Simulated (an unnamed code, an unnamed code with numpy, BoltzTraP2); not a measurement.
## CdSe (Cadmoselite): |S| of holes against n = N_ionised, fitted and tested on a withheld row

The database entry behind the starting cell differs from later determinations by our own check (inner coordinate of an old entry), so it need not match the best structure at ambient conditions.

System: CdSe (Cadmoselite), 2 Cd and 2 Se in the cell, space group P6_3mc. Cell as run: a = 4.300, b = 4.300, c = 7.020 Å, angles 90.0, 90.0, 120.0°, 4 atoms. From the study “What limits the mobility in CdSe (Cadmoselite)”.

Method: DFT PBEsol, scalar-relativistic, plane waves, PAW (unnamed code). Settings shared by all rows: cutoff 420 eV. The relaxation-time mobilities include in-scattering, computed again from the inputs after a first pass without it. The continuum model cannot tell whether a carrier traps itself on a few atoms, as holes do in many halides and oxides. Two models stand side by side: the polaron model dresses the carrier and counts polar modes alone, while the relaxation-time model keeps the bare mass and adds acoustic and impurity scattering, so their mobilities need not agree. Hellwarth's formula also reads low where kT is well under the phonon energy, by about 3kT/2ħω. These are closed-form models on parabolic, isotropic bands, good for trends.

Parabolic valleys; elastic rates added, polar scattering with in-scattering (Rode's ladder).

The table, with one value held back:

```tsv
n = N_ionised (cm⁻³)	|S| of holes (μV/K)
1.000e15	?
1.000e16	948
1.000e17	754
1.000e18	568
1.000e19	385
1.000e20	193
```

What |S| of holes should the row at n = N_ionised = 1.000e15 cm⁻³ hold? Fit a suitable law to the other rows.

**Law.** For a non-degenerate semiconductor the Seebeck coefficient moves by (k/e) ln 10 = 198 μV/K for each decade of carriers, a straight line in log10 n. Only rows with |S| over 200 μV/K (a picked bound, near the onset of degeneracy) and past any maximum of |S| are used. In symbols, S = c0 + c1 log10 n, with |S| of holes in μV/K.

**Fit.** Least squares on 4 rows: the means are 17.5 for log10 n and 663.75 for the value; the sums about the means are Sxx = 5 and Sxy = -937.5. So c1 = Sxy/Sxx = -187.5 and c0 = 663.75 − c1 × 17.5 = 3945.

```tsv
n = N_ionised (cm⁻³)	log10 n	computed	fit	computed − fit
1.000e16	16	948	945.0	3.0
1.000e17	17	754	757.5	-3.5
1.000e18	18	568	570.0	-2.0
1.000e19	19	385	382.5	2.5
```

The slope is -188 μV/K a decade, 95 % of the non-degenerate 198.

**Prediction.** At n = N_ionised = 1.000e15 cm⁻³, log10 n = 15, so the law predicts 1132.5 μV/K. The computed value is 1146 μV/K, 13.5 above the prediction (1.2 % of it). The row lies beyond the fitted rows, so this is an extrapolation. The miss is 4.8 times the rms residual of the fit, 2.8.

So the prediction fails: the law follows the fitted rows but not this one.

Wall times in the study that this comes from, which may hold more runs than are used here (PBEsol, CdSe, 4 atoms), all on 4 threads of Arm Neoverse V2, shared host:

| program | run | k-mesh | cutoff | dense mesh | runs | wall time |
| --- | --- | --- | --- | --- | --- | --- |
| unnamed code | SCF | 6×6×4 | 420 eV | – | 1 | 2.1 s |
| unnamed code | relaxation of atoms | 9×9×6 | 420 eV | – | 1 | 23 s |
| unnamed code | SCF, dense-mesh levels and bands, from a saved state | 9×9×6 | 420 eV | 18×18×8 | 1 | 24 s |
| unnamed code | SCF and states at listed k-points, from a saved state | 9×9×6 | 420 eV | – | 1 | 13 s |
| BoltzTraP2 | BoltzTraP2 interpolation and integration | – | – | 18×18×8 | 1 | 3.6 s |
| unnamed code | relaxation of atoms and states at listed k-points | 9×9×4 | 420 eV | – | 6 | 7.6 to 22 s each |
| unnamed code | DFPT phonons | 9×9×6 | 420 eV | – | 1 | 5.1 min |

[Launcher and loader lines and one remark on files are left out of these logs.]

[Logs are printed without paths, hosts, clocks, repeated set-up lines and the standing remarks that a program may print on its own settings, such as how far it seeks lower states.]

[Hosts, paths, dates, database ids (printed as entryN), source tags and the programs' standing remarks are cut or masked in the printed files.]
